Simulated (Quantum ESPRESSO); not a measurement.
# Bands by layer and vacuum level of monolayer H-MoS2, strain -3 %, part 2 of 4

How far below the vacuum do the levels of monolayer H-MoS2, strain -3 % lie, and where along the normal do they sit?

Quantum ESPRESSO 7.5; DFT, PBEsol, plane waves, ultrasoft GBRV pseudopotentials, scalar-relativistic.

So far: Starting point; Projected DOS and spectra.

**3. Relaxing the atoms**

System of this step: MoS2. The cell holds 3 atoms: 2 S and 1 Mo. Its edges and angles: a = 3.074 Å, b = 3.074 Å, c = 18.130 Å, α = 90.0°, β = 90.0°, γ = 120.0°. It derives from MoS2. How the cell was made: sheets cut from a layered crystal; 1 sheet; biaxial strain (%): -3. Regions: L1, 1 atom (1 S); L2, 1 atom (1 Mo); L3, 1 atom (1 S). Vacuum lies along c.

The cut or typed positions aren't at rest, and spectra shift with geometry, so the relaxation comes first. A dispersion term is on.

relax.in

```
&control
  calculation = 'relax'
  prefix = 'pes'
  outdir = './tmp'
  pseudo_dir = './pp'
  tprnfor = .true.
  nstep = 45
  forc_conv_thr = 0.00117
/
&system
  ibrav = 0
  nat = 3
  ntyp = 2
  ecutwfc = 40.0
  ecutrho = 200.0
  occupations = 'smearing'
  nbnd = 21
  smearing = 'fd'
  degauss = 0.00147
  vdw_corr = 'dft-d3'
  dftd3_version = 4
/
&electrons
  conv_thr = 1.8e-08
  mixing_beta = 0.3
  electron_maxstep = 120
  mixing_mode = 'local-TF'
/
&ions
/
ATOMIC_SPECIES
S 32.0600 s_pbesol_v1.4.uspp.F.UPF
Mo 95.9500 mo_pbesol_v1.uspp.F.UPF
CELL_PARAMETERS angstrom
 3.073930000 0.000000000 0.000000000
 -1.536965000 2.662101470 0.000000000
 0.000000000 0.000000000 18.130296000
ATOMIC_POSITIONS crystal
S 0.666666667 0.333333333 0.586327769
Mo 0.333333333 0.666666667 0.500000000
S 0.666666667 0.333333333 0.413672231
K_POINTS automatic
12 12 1 0 0 0
```

Launch:

```
OMP_NUM_THREADS=1 mpirun -n 4 pw.x -nk 4 -in relax.in > relax.out
```

What it wrote:

```text
[banner, memory and clock lines left out]
Program PWSCF v.7.5 starts

          URL

     Message from routine setup:
     using ibrav=0 with symmetry is DISCOURAGED, use correct ibrav instead

     G-vector sticks info

     bravais-lattice index     =            0
     lattice parameter (alat)  =       5.8089  a.u.
     unit-cell volume          =    1001.1982 (a.u.)^3
     number of atoms/cell      =            3
     number of atomic types    =            2
     number of electrons       =        26.00
     number of Kohn-Sham states=           21
     kinetic-energy cutoff     =      40.0000  Ry
     charge density cutoff     =     200.0000  Ry
     scf convergence threshold =      1.8E-08
     mixing beta               =       0.3000
     number of iterations used =            8  local-TF  mixing
     energy convergence thresh.=      1.0E-04
     force convergence thresh. =      1.2E-03
     Exchange-correlation= SLA  PW   PSX  PSC
                           (   1   4  10   8   0   0   0)
     nstep                     =           45

     celldm(1)=   5.808886  celldm(2)=   0.000000  celldm(3)=   0.000000
     celldm(4)=   0.000000  celldm(5)=   0.000000  celldm(6)=   0.000000

     crystal axes: (cart. coord. in units of alat)
               a(1) = (   1.000000   0.000000   0.000000 )
               a(2) = (  -0.500000   0.866025   0.000000 )
               a(3) = (   0.000000   0.000000   5.898084 )

     reciprocal axes: (cart. coord. in units 2 pi/alat)
               b(1) = (  1.000000  0.577350 -0.000000 )
               b(2) = (  0.000000  1.154701  0.000000 )
               b(3) = (  0.000000 -0.000000  0.169547 )

     PseudoPot. # 1 for S  read from file:
     ./pp/s_pbesol_v1.4.uspp.F.UPF
     Pseudo is Ultrasoft + core correction, Zval =  6.0
     Generated by new atomic code, or converted to UPF format
     Using radial grid of  907 points,  6 beta functions with:
                l(1) =   0
                l(2) =   0
                l(3) =   1
                l(4) =   1
                l(5) =   2
                l(6) =   2
     Q(r) pseudized with  8 coefficients,  rinner =    1.300   1.300   1.300
                                                       1.300   1.300

     PseudoPot. # 2 for Mo read from file:
     ./pp/mo_pbesol_v1.uspp.F.UPF
     Pseudo is Ultrasoft + core correction, Zval = 14.0
     Generated by new atomic code, or converted to UPF format
     Using radial grid of  889 points,  6 beta functions with:
                l(1) =   0
                l(2) =   0
                l(3) =   1
                l(4) =   1
                l(5) =   2
                l(6) =   2
     Q(r) pseudized with  6 coefficients,  rinner =    1.000   1.000   1.000
                                                       1.000   1.000

     atomic species   valence    mass     pseudopotential
     S                 6.00    32.06000     S ( 1.00)
     Mo               14.00    95.95000     Mo( 1.00)

     12 Sym. Ops. (no inversion) found

   Cartesian axes

     site n.     atom                  positions (alat units)
         1        S      tau(   1) = (   0.5000000   0.2886751   3.4582102  )
         2        Mo     tau(   2) = (  -0.0000000   0.5773503   2.9490418  )
         3        S      tau(   3) = (   0.5000000   0.2886751   2.4398734  )

     DFT-D3 Dispersion Correction (3-body terms):
       Reference C6 values for interpolation:

         atom   Coordination number   C6
         S          0.000           268.01
         S          0.995           261.99
         S          1.990           251.62
         Mo         0.000          1691.79
         Mo         1.942          1004.01
         Mo        11.056           674.22

       Values used:

         atom   Coordination number  R0_AB[au]  C6      C8
         S          4.008            3.128    251.62  12327.25
         Mo        10.760            3.547    674.22  77634.20
         S          4.008            3.128    251.62  12327.25

         Molecular C6 ( Ry / a.u.^6 ) =      3323.66

     number of k points=    19  Fermi-Dirac smearing, width (Ry)=  0.0015
                       cart. coord. in units 2pi/alat
        k(    1) = (   0.0000000   0.0000000   0.0000000), wk =   0.0138889
        k(    2) = (   0.0000000   0.0962250   0.0000000), wk =   0.0833333
        k(    3) = (   0.0000000   0.1924501   0.0000000), wk =   0.0833333
        k(    4) = (   0.0000000   0.2886751   0.0000000), wk =   0.0833333
        k(    5) = (   0.0000000   0.3849002   0.0000000), wk =   0.0833333
        k(    6) = (   0.0000000   0.4811252   0.0000000), wk =   0.0833333
        k(    7) = (   0.0000000  -0.5773503   0.0000000), wk =   0.0416667
        k(    8) = (   0.0833333   0.1443376   0.0000000), wk =   0.0833333
        k(    9) = (   0.0833333   0.2405626   0.0000000), wk =   0.1666667
        k(   10) = (   0.0833333   0.3367877   0.0000000), wk =   0.1666667
        k(   11) = (   0.0833333   0.4330127   0.0000000), wk =   0.1666667
        k(   12) = (   0.0833333   0.5292377   0.0000000), wk =   0.1666667
        k(   13) = (   0.1666667   0.2886751   0.0000000), wk =   0.0833333
        k(   14) = (   0.1666667   0.3849002   0.0000000), wk =   0.1666667
        k(   15) = (   0.1666667   0.4811252   0.0000000), wk =   0.1666667
        k(   16) = (   0.1666667   0.5773503   0.0000000), wk =   0.0833333
        k(   17) = (   0.2500000   0.4330127   0.0000000), wk =   0.0833333
        k(   18) = (   0.2500000   0.5292377   0.0000000), wk =   0.1666667
        k(   19) = (   0.3333333   0.5773503   0.0000000), wk =   0.0277778

     Dense  grid:    47741 G-vectors     FFT dimensions: (  27,  27, 160)

     Smooth grid:    34223 G-vectors     FFT dimensions: (  24,  24, 144)

     Initial potential from superposition of free atoms

     starting charge      25.9990, renormalised to      26.0000

     negative rho (up, down):  2.353E-03 0.000E+00
     Starting wfcs are   21 randomized atomic wfcs

     per-process dynamical memory:    72.5 Mb

     Self-consistent Calculation

     iteration #  1     ecut=    40.00 Ry     beta= 0.30
     Davidson diagonalization with overlap
     ethr =  1.00E-02,  avg # of iterations =  6.5

     Threshold (ethr) on eigenvalues was too large:
     Diagonalizing with lowered threshold

     Davidson diagonalization with overlap
     ethr =  5.77E-04,  avg # of iterations =  4.2

     negative rho (up, down):  1.265E-03 0.000E+00

     total energy              =    -187.65428096 Ry
     estimated scf accuracy    <       0.16856335 Ry

     iteration #  2     ecut=    40.00 Ry     beta= 0.30
[...]
End of self-consistent calculation

[...]
k = 0.0000-0.5774 0.0000 (  4272 PWs)   bands (ev):

[...]
the Fermi energy is     0.8132 ev

!    total energy              =    -187.62607582 Ry
     estimated scf accuracy    <          2.0E-10 Ry
     smearing contrib. (-TS)   =       0.00000000 Ry
     internal energy E=F+TS    =    -187.62607582 Ry

     The total energy is F=E-TS. E is the sum of the following terms:
     one-electron contribution =   -1023.42091967 Ry
     hartree contribution      =     512.96272673 Ry
     xc contribution           =     -36.10474394 Ry
     ewald contribution        =     358.99242101 Ry
     DFT-D3 Dispersion         =      -0.05555996 Ry

     convergence has been achieved in   9 iterations

[...]
Forces acting on atoms (cartesian axes, Ry/au):

     atom    1 type  1   force =     0.00000000   -0.00000000    0.00123946
     atom    2 type  2   force =     0.00000000    0.00000000    0.00000000
     atom    3 type  1   force =    -0.00000000    0.00000000   -0.00123946

     Total force =     0.001753     Total SCF correction =     0.000029
     Energy error            =      8.0E-05 Ry
     Gradient error          =      1.2E-03 Ry/Bohr

     number of scf cycles    =   3
     number of bfgs steps    =   2

     energy             old  =    -187.6259962400 Ry
     energy             new  =    -187.6260758212 Ry

     CASE: energy            _new < energy            _old

     new trust radius        =       0.0029831531 bohr
     new conv_thr            =       0.0000000002 Ry

ATOMIC_POSITIONS (crystal)
S                0.6666666670        0.3333333330        0.5870336476
Mo               0.3333333330        0.6666666670        0.5000000000
S                0.6666666670        0.3333333330        0.4129663524

     XML data file
     NEW-OLD atomic charge density approx. for the potential

     negative rho (up, down):  2.504E-03 0.000E+00

     per-process dynamical memory:    98.4 Mb

     Self-consistent Calculation

     iteration #  1     ecut=    40.00 Ry     beta= 0.30
     Davidson diagonalization with overlap
     ethr =  1.00E-06,  avg # of iterations =  2.0

     Threshold (ethr) on eigenvalues was too large:
     Diagonalizing with lowered threshold

     Davidson diagonalization with overlap
     ethr =  6.81E-09,  avg # of iterations =  4.5

     negative rho (up, down):  2.504E-03 0.000E+00

     total energy              =    -187.62607964 Ry
     estimated scf accuracy    <       0.00000130 Ry

     iteration #  2     ecut=    40.00 Ry     beta= 0.30
     Davidson diagonalization with overlap
     ethr =  4.99E-09,  avg # of iterations =  1.0

     negative rho (up, down):  2.504E-03 0.000E+00

     total energy              =    -187.62607952 Ry
     estimated scf accuracy    <       0.00000052 Ry

     iteration #  3     ecut=    40.00 Ry     beta= 0.30
     Davidson diagonalization with overlap
     ethr =  2.00E-09,  avg # of iterations =  1.6

     negative rho (up, down):  2.503E-03 0.000E+00

     total energy              =    -187.62607956 Ry
     estimated scf accuracy    <       0.00000004 Ry

     iteration #  4     ecut=    40.00 Ry     beta= 0.30
     Davidson diagonalization with overlap
     ethr =  1.42E-10,  avg # of iterations =  3.5

     negative rho (up, down):  2.503E-03 0.000E+00

     total energy              =    -187.62607957 Ry
     estimated scf accuracy    <          5.1E-09 Ry

     iteration #  5     ecut=    40.00 Ry     beta= 0.30
     Davidson diagonalization with overlap
     ethr =  1.96E-11,  avg # of iterations =  3.4

     negative rho (up, down):  2.503E-03 0.000E+00

     total energy              =    -187.62607957 Ry
     estimated scf accuracy    <          2.9E-10 Ry

     iteration #  6     ecut=    40.00 Ry     beta= 0.30
     Davidson diagonalization with overlap
     ethr =  1.12E-12,  avg # of iterations =  3.3

     negative rho (up, down):  2.505E-03 0.000E+00

     End of self-consistent calculation

[...]
k = 0.0000-0.5774 0.0000 (  4272 PWs)   bands (ev):

[...]
k = 0.0833 0.5292 0.0000 (  4302 PWs)   bands (ev):

[...]
4.2603   6.4726   8.1854   8.4959   9.0665

          k = 0.1667 0.2887 0.0000 (  4272 PWs)   bands (ev):

[...]
4.4157   6.6223   6.9538   7.6279   8.7701

          k = 0.1667 0.3849 0.0000 (  4285 PWs)   bands (ev):

[...]
4.6287   7.5147   7.7853   8.2106   8.4529

          k = 0.1667 0.4811 0.0000 (  4283 PWs)   bands (ev):

[...]
4.6670   7.0803   8.5719   8.6013   9.3090

          k = 0.1667 0.5774 0.0000 (  4262 PWs)   bands (ev):

   -60.6865 -35.1304 -34.8835 -34.8486 -12.1437 -12.1098  -5.8432  -5.5414
    -4.2156  -3.3868  -2.4595  -2.1623  -0.3488   2.4297   3.3388   3.4329
     4.6472   6.5561   9.1684   9.1720   9.5866

          k = 0.2500 0.4330 0.0000 (  4296 PWs)   bands (ev):

   -60.6900 -35.0761 -34.8901 -34.8670 -12.3014 -12.2118  -5.5178  -5.3262
    -3.7292  -3.5760  -3.1538  -1.8315  -0.5744   2.2367   3.0314   3.1983
     4.9072   7.5860   8.3857   8.6156   9.0461

          k = 0.2500 0.5292 0.0000 (  4288 PWs)   bands (ev):

   -60.6845 -35.0823 -34.9204 -34.8798 -12.0826 -12.0223  -5.7238  -5.4164
    -4.0801  -3.3751  -3.3506  -2.2220  -0.2549   2.2093   2.9819   3.5429
     5.1271   7.0467   8.2435   9.2651  10.0120

          k = 0.3333 0.5774 0.0000 (  4254 PWs)   bands (ev):

   -60.6825 -35.0411 -34.9840 -34.8761 -12.0274 -11.9213  -5.8888  -5.0032
    -4.4349  -3.6645  -3.1878  -2.4294  -0.0639   2.0099   2.8333   3.7581
     5.3583   7.4168   7.4559   9.5452  10.7200

     the Fermi energy is     0.8133 ev

!    total energy              =    -187.62607957 Ry
     estimated scf accuracy    <          1.8E-10 Ry
     smearing contrib. (-TS)   =       0.00000000 Ry
     internal energy E=F+TS    =    -187.62607957 Ry

     The total energy is F=E-TS. E is the sum of the following terms:
     one-electron contribution =   -1022.97961141 Ry
     hartree contribution      =     512.74324975 Ry
     xc contribution           =     -36.10203103 Ry
     ewald contribution        =     358.76785851 Ry
     DFT-D3 Dispersion         =      -0.05554539 Ry

     convergence has been achieved in   6 iterations

     negative rho (up, down):  2.505E-03 0.000E+00

     Forces acting on atoms (cartesian axes, Ry/au):

     atom    1 type  1   force =     0.00000000    0.00000000    0.00001589
     atom    2 type  2   force =     0.00000000    0.00000000    0.00000000
     atom    3 type  1   force =     0.00000000    0.00000000   -0.00001589

     Total force =     0.000022     Total SCF correction =     0.000004
     SCF correction compared to forces is large: reduce conv_thr to get better values
     Energy error            =      3.7E-06 Ry
     Gradient error          =      1.6E-05 Ry/Bohr

     bfgs converged in   4 scf cycles and   3 bfgs steps
     (criteria: energy <  1.0E-04 Ry, force <  1.2E-03 Ry/Bohr)

     End of BFGS Geometry Optimization

     Final energy             =    -187.6260795711 Ry

     File ./tmp/pes.bfgs deleted, as requested
Begin final coordinates

ATOMIC_POSITIONS (crystal)
S                0.6666666670        0.3333333330        0.5870336476
Mo               0.3333333330        0.6666666670        0.5000000000
S                0.6666666670        0.3333333330        0.4129663524
End final coordinates

     XML data file, charge density, pseudopotentials, collected wavefunctions

                                        0.00s GPU  (     803 calls)

Note: The following floating-point exceptions are signalling: IEEE_UNDERFLOW_FLAG
Note: The following floating-point exceptions are signalling: IEEE_UNDERFLOW_FLAG
Note: The following floating-point exceptions are signalling: IEEE_UNDERFLOW_FLAG
Note: The following floating-point exceptions are signalling: IEEE_UNDERFLOW_FLAG
```

The job ended after 33 s (4 MPI ranks of Arm Neoverse V2, shared host).

Relaxation path:

```
step  energy less that of the first step (eV)  largest force (eV/Å)
   1                                   0.0000                0.2596
   2                                  -0.0022                0.1505
   3                                  -0.0033                0.0319
   4                                  -0.0033                0.0004
```

The atoms that moved most (Å):

```csv
atom,dx,dy,dz,length
S3,0.000,0.000,-0.013,0.013
S1,0.000,0.000,0.013,0.013
```

The relaxed structure:

```cif
data_structure
_symmetry_space_group_name_H-M 'P 1'
_symmetry_Int_Tables_number 1
_cell_length_a 3.0739
_cell_length_b 3.0739
_cell_length_c 18.1303
_cell_angle_alpha 90.000
_cell_angle_beta 90.000
_cell_angle_gamma 120.000
_cell_volume 148.36
loop_
_atom_site_label
_atom_site_type_symbol
_atom_site_fract_x
_atom_site_fract_y
_atom_site_fract_z
_atom_site_occupancy
S1 S 0.66667 0.33333 0.58703 1
Mo2 Mo 0.33333 0.66667 0.50000 1
S3 S 0.66667 0.33333 0.41297 1
```

This step gave:

| Quantity | Value |
| --- | --- |
| free energy | -2552.7829 eV |
| Fermi energy | 0.8133 eV |
| gap on the k-mesh | 1.848 eV |

The relaxation ends 1.1 meV an atom lower, with a largest force of 4.1e-4 eV/Å.

(Part 2 of 4 ends here.)

[Logs are printed without paths, hosts, clocks, repeated set-up lines and the standing remarks that a program may print on its own settings, such as how far it seeks lower states.]

[Hosts, paths, dates, database ids (printed as entryN), source tags and the programs' standing remarks are cut or masked in the printed files.]

[Maps of the electrostatic potential energy from the unnamed code leave out the sawtooth potential of an applied field or a dipole correction, so their vacuum need not be flat; work functions include it.]
